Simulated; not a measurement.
Rows from a G0W0 calculation on As2O3 (layers cut from the bulk crystal) (G0W0 on PBE, plane waves, PAW; PAW set soft_1; 2×4×1 mesh, 351 empty bands, screening to 28 eV, PAW set soft_1 files), in eV. Spin-orbit coupling is left out.

| row | k | band | start | Σx | Σc at the solution | Vxc |
| --- | --- | --- | --- | --- | --- | --- |
| A | Γ | c2 | -1.809 | -8.970 | -2.746 | -13.524 |
| B | Γ | v1 | -6.189 | -22.446 | 2.654 | -18.755 |
| C | (-0.500, 0.000, 0.000) | c1 | -2.218 | -8.803 | -2.615 | -13.230 |
| D | (-0.500, 0.000, 0.000) | c2 | -2.191 | -8.724 | -2.750 | -13.233 |
| E | Γ | c1 | -2.111 | -8.592 | -2.545 | -12.904 |
| F | (-0.500, 0.000, 0.000) | v1 | -6.245 | -22.562 | 2.688 | -18.847 |

Question: Give the quasiparticle energies and the shift of each level.

The quasiparticle equation reads E = start + Σx + Σc(E) − Vxc.

| row | E (eV) | shift (eV) |
| --- | --- | --- |
| A | 0.000 | +1.808 |
| B | -7.226 | −1.037 |
| C | -0.405 | +1.813 |
| D | -0.431 | +1.760 |
| E | -0.343 | +1.768 |
| F | -7.273 | −1.028 |

The gap over the computed points goes from 3.97 eV to 6.80 eV.

Limits: not at the basis limit; coarse mesh for a sheet; no spin-orbit coupling.

Measured cost: 2.4 min on 8 threads of Arm Neoverse V1, shared host (G0W0, PBE, As2O3, 10 atoms, k-mesh 2×4×1, cutoff 420 eV, 351 empty bands, screening cutoff 28 eV, contour deformation).

[Runs of the session that timed out or met a known fault of the program may be left out.]

[Cells called generated may have been cut or substituted from an entry of the Crystallography Open Database or the Materials Project.]

[Hosts, paths, dates, database ids (printed as entryN), source tags and the programs' standing remarks are cut or masked in the printed files.]
